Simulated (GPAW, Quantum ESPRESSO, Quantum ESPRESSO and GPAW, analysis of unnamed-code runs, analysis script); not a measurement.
## Do two programs agree on V_F in NaF (Fm-3m)? (Quantum ESPRESSO and GPAW)

Aim: the levels of V_F in NaF (Fm-3m) from two independent programs, on the same model: a cell of 54 host atoms with 1 F taken out. One script applies the same correction to both.

Program: Quantum ESPRESSO and GPAW. Level of theory: two programs on one cell. Results are calculated unless marked as measured.

## 1. The structure

The cell holds 53 atoms: 27 Na and 26 F. Cell: a = 9.824 Å, b = 9.824 Å, c = 9.824 Å, α = 60.0°, β = 60.0°, γ = 60.0°. It derives from NaF (space group Fm-3m). Nearest the centre at fractional (0.500, 0.500, 0.500): Na46 at 2.32 Å, Na50 at 2.32 Å, Na34 at 2.32 Å, Na44 at 2.32 Å, Na28 at 2.32 Å, Na32 at 2.32 Å, F29 at 3.27 Å, F12 at 3.27 Å.

Structure file:

```
CELL_PARAMETERS angstrom
0.00000 6.94681 6.94681
6.94681 0.00000 6.94681
6.94681 6.94681 0.00000
ATOMIC_POSITIONS crystal
Na 0.00000 0.00000 0.00000
F 0.16667 0.16667 0.16667
Na 0.00000 0.00000 0.33333
F 0.16667 0.16667 0.50000
Na 0.00000 0.00000 0.66667
F 0.16667 0.16667 0.83333
Na 0.00000 0.33333 0.00000
F 0.16667 0.50000 0.16667
Na 0.00000 0.33333 0.33333
F 0.16667 0.50000 0.50000
Na 0.00000 0.33333 0.66667
F 0.16667 0.50000 0.83333
Na 0.00000 0.66667 0.00000
F 0.16667 0.83333 0.16667
Na 0.00000 0.66667 0.33333
F 0.16667 0.83333 0.50000
Na 0.00000 0.66667 0.66667
F 0.16667 0.83333 0.83333
Na 0.33333 0.00000 0.00000
F 0.50000 0.16667 0.16667
Na 0.33333 0.00000 0.33333
F 0.50000 0.16667 0.50000
Na 0.33333 0.00000 0.66667
F 0.50000 0.16667 0.83333
Na 0.33333 0.33333 0.00000
F 0.50000 0.50000 0.16667
Na 0.33333 0.33333 0.33333
Na 0.33333 0.33333 0.66667
F 0.50000 0.50000 0.83333
Na 0.33333 0.66667 0.00000
F 0.50000 0.83333 0.16667
Na 0.33333 0.66667 0.33333
F 0.50000 0.83333 0.50000
Na 0.33333 0.66667 0.66667
F 0.50000 0.83333 0.83333
Na 0.66667 0.00000 0.00000
F 0.83333 0.16667 0.16667
Na 0.66667 0.00000 0.33333
F 0.83333 0.16667 0.50000
Na 0.66667 0.00000 0.66667
F 0.83333 0.16667 0.83333
Na 0.66667 0.33333 0.00000
F 0.83333 0.50000 0.16667
Na 0.66667 0.33333 0.33333
F 0.83333 0.50000 0.50000
Na 0.66667 0.33333 0.66667
F 0.83333 0.50000 0.83333
Na 0.66667 0.66667 0.00000
F 0.83333 0.83333 0.16667
Na 0.66667 0.66667 0.33333
F 0.83333 0.83333 0.50000
Na 0.66667 0.66667 0.66667
F 0.83333 0.83333 0.83333
```

Screening for the image-charge correction: ε∞ = 1.89, ε0 = 5.05, from a response run on this crystal (DFPT, PBEsol, ph.x of Quantum ESPRESSO) at that run's own cell.

The cell's shortest repeat is 9.8 Å.

## 2. Quantum ESPRESSO: the charge states

Each charge needs its own total energy at its own relaxed structure. The first state starts from small random displacements of the atoms near the defect, and the others from the structure of a charge already relaxed. A uniform background keeps charged cells neutral.

Method: Quantum ESPRESSO plane-wave DFT, PBEsol, GBRV 1.5 PBEsol potentials. One state in full; the table below says how the others differ.

pw.in

```
&CONTROL
  calculation = 'relax'
  prefix = 'pwscf'
  outdir = './tmp'
  pseudo_dir = './pseudo'
  tprnfor = .true.
  disk_io = 'low'
  nstep = 70
  forc_conv_thr = 0.00078
  etot_conv_thr = 0.0001
/
&SYSTEM
  ibrav = 0
  nat = 53
  ntyp = 2
  ecutwfc = 40
  ecutrho = 324
  nbnd = 217
  occupations = 'fixed'
  tot_charge = -1
  nosym = .true.
/
&ELECTRONS
  conv_thr = 5d-08
  electron_maxstep = 100
  mixing_beta = 0.5
/
&IONS
  ion_dynamics = 'bfgs'
/
ATOMIC_SPECIES
Na    22.9898 na_pbesol_v1.5.uspp.F.UPF
F     18.9984 f_pbesol_v1.4.uspp.F.UPF
CELL_PARAMETERS angstrom
   0.0000000000    6.9468073923    6.9468073923
   6.9468073923    0.0000000000    6.9468073923
   6.9468073923    6.9468073923    0.0000000000
ATOMIC_POSITIONS crystal
Na     0.0000000000    0.0000000000    0.0000000000
F      0.1666666667    0.1666666667    0.1666666667
[... 7 atom lines left out ...]
F      0.1702394586    0.4991749666    0.4944677479
[... 11 atom lines left out ...]
F      0.5051470941    0.1670859522    0.4950208969
[... 5 atom lines left out ...]
Na     0.3299056241    0.3355481383    0.6714212882
F      0.5054177371    0.5010843701    0.8298193103
[... 1 atom line left out ...]
F      0.4973363454    0.8293390443    0.1681802553
Na     0.3357770408    0.6671593678    0.3364082024
F      0.4986322942    0.8287506437    0.5053447413
Na     0.3383996792    0.6623671422    0.6682011925
[... 9 atom lines left out ...]
Na     0.6716305907    0.3294674636    0.3303742868
F      0.8317613362    0.5020125090    0.4950265164
Na     0.6702519015    0.3274050661    0.6685667352
[... 3 atom lines left out ...]
Na     0.6643208487    0.6693311177    0.3287495499
[... 2 atom lines left out ...]
F      0.8333333333    0.8333333333    0.8333333333
K_POINTS crystal
1
0.25 0.25 0.25 1.0
```

pp_potential.in

```
&INPUTPP
  prefix = 'pwscf'
  outdir = './tmp'
  filplot = 'potential.dat'
  plot_num = 11
/
&PLOT
  nfile = 1
  filepp(1) = 'potential.dat'
  iflag = 3
  output_format = 6
  fileout = 'potential.cube'
/
```

Run with:

```console
$ OMP_NUM_THREADS=1 mpirun -n 4 pw.x -in pw.in > pw.out
$ OMP_NUM_THREADS=1 mpirun -n 4 pp.x -in pp_potential.in > pp_potential.out
```

Log:

```text
[shortened: banners, details of potentials and solvers, and blank lines are left out]
     one sub-group per band group will be used
     scalapack distributed-memory algorithm (size of sub-group:  2*  2 procs)
     bravais-lattice index     =            0
     lattice parameter (alat)  =      18.5652  a.u.
     unit-cell volume          =    4524.6227 (a.u.)^3
     number of atoms/cell      =           53
     number of atomic types    =            2
     number of electrons       =       426.00
     number of Kohn-Sham states=          217
     kinetic-energy cutoff     =      40.0000  Ry
     charge density cutoff     =     324.0000  Ry
     scf convergence threshold =      5.0E-08
     mixing beta               =       0.5000
     number of iterations used =            8  plain     mixing
     energy convergence thresh.=      1.0E-04
     force convergence thresh. =      7.8E-04
     Exchange-correlation= SLA  PW   PSX  PSC
                           (   1   4  10   8   0   0   0)
[...]
total energy              =   -3836.42602839 Ry
     estimated scf accuracy    <          8.6E-10 Ry
     iteration #  7     ecut=    40.00 Ry     beta= 0.50
[...]
k = 0.1768 0.1768 0.1768 ( 19360 PWs)   bands (ev):
   -46.2758 -46.1975 -46.1933 -46.1923 -46.1916 -46.1902 -46.1890 -46.1885
[...]
highest occupied, lowest unoccupied level (ev):     6.0989    7.6004
!    total energy              =   -3836.42602839 Ry
     estimated scf accuracy    <          4.9E-11 Ry
[...]
convergence has been achieved in   7 iterations
     Forces acting on atoms (cartesian axes, Ry/au):
     atom    1 type  1   force =    -0.00011650    0.00017244   -0.00004569
[...]
Total force =     0.003246     Total SCF correction =     0.000020
[...]
bfgs converged in  10 scf cycles and   9 bfgs steps
[...]
End of BFGS Geometry Optimization
     Final energy             =   -3836.4260283934 Ry
[...]
ATOMIC_POSITIONS (crystal)
Na               0.0003727781       -0.0003528730       -0.0000783878
[...]
JOB DONE.
```

The job ended after 7.2 min (4 MPI ranks of Arm Neoverse V2, shared host; peak memory 1.6 GiB; 29 min of CPU time).

The runs, on 4 MPI ranks of Arm Neoverse V2, shared host:

```csv
charge,moment held (μB),k-points,occupations,outcome,force calls,largest force component (eV/Å),time
−1,no spin,"one point at (¼, ¼, ¼)",fixed,converged,10,0.017,7.2 min
+1,no spin,"one point at (¼, ¼, ¼)",fixed,converged,13,0.011,8.6 min
0,1,"one point at (¼, ¼, ¼)",fixed,converged,9,0.013,13 min
```

## 3. GPAW: the charge states

Each charge needs its own total energy at its own relaxed structure. GPAW starts from the structures that Quantum ESPRESSO relaxed in the same cell. A uniform background keeps charged cells neutral.

Method: GPAW plane-wave PAW DFT, PBEsol. One state in full; the table below says how the others differ.

run.py

```python
import numpy as np
from ase.io import read, write
from ase.parallel import parprint, world
from gpaw import GPAW, PW
from gpaw import setup_paths
from ase.optimize import BFGS

setup_paths.insert(0, '.')
atoms = read('POSCAR')
calc = GPAW(mode=PW(550),
            xc='PBEsol',
            kpts=[[0.25, 0.25, 0.25]],
            charge=-1,
            occupations={'name': 'fermi-dirac', 'width': 0.001},
            nbands=194,
            convergence={'density': 1e-05, 'forces': 0.001},
            maxiter=150,
            symmetry='off',
            txt='gpaw.txt')
atoms.calc = calc
opt = BFGS(atoms, trajectory='relax.traj', logfile='-')
done = opt.run(fmax=0.02, steps=80)
parprint('Converged:', done)
energy = atoms.get_potential_energy()
forces = atoms.get_forces()
parprint(f'Energy: {energy:.6f} eV, largest force {np.linalg.norm(forces, axis=1).max():.4f} eV/A')
calc.write('gs.gpw')
write('final.xyz', atoms)
for s in range(calc.get_number_of_spins()):
    parprint('Levels (eV), spin', s, calc.get_eigenvalues(kpt=0, spin=s)[-16:].round(3))
field = calc.get_electrostatic_potential()
if world.rank == 0:
    np.save('potential.npy', field)
field = calc.get_pseudo_density()
if world.rank == 0:
    np.save('density.npy', field)
```

POSCAR

```
Na F  Na F  Na F  Na F  Na F  Na F  Na F  Na F  Na F  Na F  Na F  Na F  Na F  Na F  Na F  Na F  Na F  Na F  Na F  Na F  Na F  Na F  Na F  Na F  Na F  Na F 
 1.0000000000000000
     0.0000000000000000    6.9468073924298608    6.9468073924298608
     6.9468073924298608    0.0000000000000000    6.9468073924298608
     6.9468073924298608    6.9468073924298608    0.0000000000000000
 Na  F   Na  F   Na  F   Na  F   Na  F   Na  F   Na  F   Na  F   Na  F   Na  F   Na  F   Na  F   Na  F   Na  F   Na  F   Na  F   Na  F   Na  F   Na  F   Na  F   Na  F   Na  F   Na  F   Na  F   Na  F   Na  F  
   1   1   1   1   1   1   1   1   1   1   1   1   1   1   1   1   1   1   1   1   1   1   1   1   1   1   2   1   1   1   1   1   1   1   1   1   1   1   1   1   1   1   1   1   1   1   1   1   1   1   1   1
Direct
  0.0003727781408886 -0.0003528730209422 -0.0000783878117741
  0.1667455365897698  0.1659906314266172  0.1668948364728479
[... 7 atom lines left out ...]
  0.1618124870577977  0.4997119262241885  0.4997251641764635
[... 1 atom line left out ...]
  0.1623963548302499  0.4991493750978951  0.8385294023085633
[... 3 atom lines left out ...]
  0.1618086291597756  0.8372708259851265  0.5010353064671001
[... 11 atom lines left out ...]
  0.3334793363335763  0.3314454991445130  0.6675399165426784
[... 2 atom lines left out ...]
  0.4997718578586292  0.8377562192269340  0.1620397188434938
  0.3323201695236944  0.6668273384921378  0.3330624106937469
  0.5000190967482228  0.8378050349987736  0.5001372383243954
  0.3331243286762697  0.6662724627739025  0.6683232436470600
[... 9 atom lines left out ...]
  0.6685037358713370  0.3318592467605986  0.3318033393232344
  0.8385529432152825  0.5002915280296460  0.4989898764633965
  0.6686901250044452  0.3314944363673319  0.6675645416301101
[... 3 atom lines left out ...]
  0.6676033801025560  0.6669389983545252  0.3318391709580030
[... 2 atom lines left out ...]
  0.8335635011782602  0.8327715342500485  0.8337882583970417
```

Run with:

```console
$ gpaw-setup -f PBEsol F Na
$ OMP_NUM_THREADS=1 mpirun -n 4 gpaw python run.py > stdout
```

Log:

```text
[shortened: banners, details of potentials and solvers, and blank lines are left out]
Input parameters:
  mode=PW(ecut=550.0),
  charge=-1,
  convergence={'density': 1e-05, 'forces': 0.001},
  kpts=KPoints(kpts=array([[0.25, 0.25, 0.25]])),
  maxiter=150,
  nbands=194,
  occupations=Occupations(name='fermi-dirac', width=0.001),
  symmetry=Symmetry(point_group=False, time_reversal=False),
  xc=XC(name='PBEsol')
Atoms  # Å, Bohr magnetons
|    | symbol |         x |         y |         z |    initial magnetic moments |
|  0 |     Na | -0.002996 |  0.002045 |  0.000138 | ( 0.0000,  0.0000,  0.0000) |
[...]
Unit cell  # Å
| periodic |        x |        y |        z |  lengths |    angles |
|      yes | 0.000000 | 6.946807 | 6.946807 | 9.824269 | 60.000000 |
|      yes | 6.946807 | 0.000000 | 6.946807 | 9.824269 | 60.000000 |
|      yes | 6.946807 | 6.946807 | 0.000000 | 9.824269 | 60.000000 |
Number of symmetries: 1
[...]
SCF iterations
|iter     | |      energy | eigst |  dens |force |
|iter:   1| | -222.178132c| -6.26 |       |      |
|iter:   2| | -222.178131c| -7.47c| -4.71 |      |
|iter:   3| | -222.178129c| -7.63c| -4.76 |      |
|iter:   4| | -222.178129c| -8.06c| -5.21c|-2.70 |
|iter:   5| | -222.178129c| -8.18c| -5.49c|-2.58 |
|iter:   6| | -222.178129c| -8.56c| -6.00c|-3.65c|
Converged in 6 steps
[...]
Energy contributions relative to reference atoms: (reference = -189371.869829)
Energy contributions:
  Kinetic:         330.343229
  Coulomb:        -302.793638
  Zero:              5.124960
  External:          0.000000
  Xc:             -254.852679
  Entropy:          -0.000000
[...]
Free energy:    -222.178129
  Extrapolated:   -222.178129
[...]
Fermi level: 4.163
[...]
| band index |      eig [eV] | occ [0-2] |
|          0 |       -21.595 |     2.000 |
[...]
Gap: 1.503 eV
[...]
Forces  # eV/Ang
|        x |        y |        z |
| -0.00289 |  0.00407 | -0.00118 |  # Na   0
[key lines of the parts left out:]
dipole moment: (44.617060, -32.707678, -19.936737)  # |e|*Ang
```

The runs, on 4 MPI ranks of Arm Neoverse V2, shared host:

```csv
charge,moment held (μB),k-points,occupations,outcome,force calls,largest force component (eV/Å)
−1,no spin,"one point at (¼, ¼, ¼)",0.001 eV wide,converged,2,0.018
+1,no spin,"one point at (¼, ¼, ¼)",0.001 eV wide,converged,1,0.010
0,1,"one point at (¼, ¼, ¼)",0.001 eV wide,converged,1,0.016
```

## 4. Corrections

A charged cell interacts with its periodic copies and the background. The energy of a point charge, screened by the host's static dielectric constant, removes the leading part. The potential at far atoms (Gaussian weight of 0.7 Å), less the host's and less the model's, gives a shift, which enters times the charge. Each program has its own host run, band edges and elemental references.

Quantum ESPRESSO, by state, in eV:

```csv
charge,moment (μB),"energy over the host, electrons at the valence top",point-charge term,shift at far sites,its spread,correction
−1,0,669.757,0.470,-0.009,0.008,0.480
+1,0,659.065,0.470,-0.119,0.048,0.351
0,1,664.153,0.000,-0.086,0.012,0.000
```

GPAW, by state, in eV:

```csv
charge,moment (μB),"energy over the host, electrons at the valence top",point-charge term,shift at far sites,its spread,correction
−1,0,13.769,0.470,0.017,0.019,0.453
+1,0,2.990,0.470,-0.113,0.043,0.357
0,1,8.122,0.000,-0.071,0.010,0.000
```

## 5. Side by side

Gap and levels in eV, each from its own valence top; in brackets without the correction:

```csv
program,gap,(+1/0),(0/−1)
Quantum ESPRESSO,6.164,4.737 (5.088),6.083 (5.604)
GPAW,6.190,4.775 (5.132),6.100 (5.647)
```

Formation energies in eV, Fermi level at the valence top, the exchanged atoms taken from or given to their elements:

```csv
charge,Quantum ESPRESSO,GPAW,difference
+1,1.529,1.475,-0.054
0,6.265,6.250,-0.015
−1,12.349,12.351,0.002
```

## 6. Outcome

| Item | Value |
| --- | --- |
| difference in the gap | 0.026 eV |
| largest difference in a level | 0.038 eV |
| largest difference in a formation energy | 0.054 eV |

In words: The corrected levels differ by at most 0.038 eV, at (+1/0), the gaps by 0.026 eV and the formation energies by 0.054 eV. Quantum ESPRESSO gives (+1/0) at 4.74 eV above the valence top and, in doubt (see the remarks), (0/−1) at 6.08 eV, in a gap of 6.16 eV (charges −1 to +1 were run). GPAW gives (+1/0) at 4.78 eV above the valence top and, in doubt (see the remarks), (0/−1) at 6.10 eV, in a gap of 6.19 eV (charges −1 to +1 were run). From the first structures the second relaxations gained under 0.001 eV. The remarks that follow take the numbers of Quantum ESPRESSO. (0/−1) lies within 0.15 eV of a band edge, inside the error of the method. Under Na-rich conditions the lowest formation energy of the charges run is negative for Fermi levels from 0.00 to 3.87 eV. The elemental reference is the F2 molecule, taken at 0 K, with no correction of the binding and no zero-point energy. Core time for the states listed: 1.9 h with Quantum ESPRESSO, the first from displaced ideal sites and the others chained to it, on shared hosts. Agreement tests the programs, not the model: both share the functional, the cell, the sampling and the correction. Limits: one k-point off the zone centre stands for the whole zone; PBEsol makes the gap too small and tends to spread out bound carriers.

[Logs are printed without paths, hosts, clocks, repeated set-up lines and the standing remarks that a program may print on its own settings, such as how far it seeks lower states.]

[Hosts, paths, dates, database ids (printed as entryN), source tags and the programs' standing remarks are cut or masked in the printed files.]

[Where a table of states has a column of steps, it counts the stored structures, which are thinned; the runs took as many ionic steps or more.]

[For some hosts the program warned that the k-mesh of the response run may be too coarse for force constants and the static dielectric constant; such warnings are not shown here.]

[This study's Quantum ESPRESSO runs used version 7.5.]
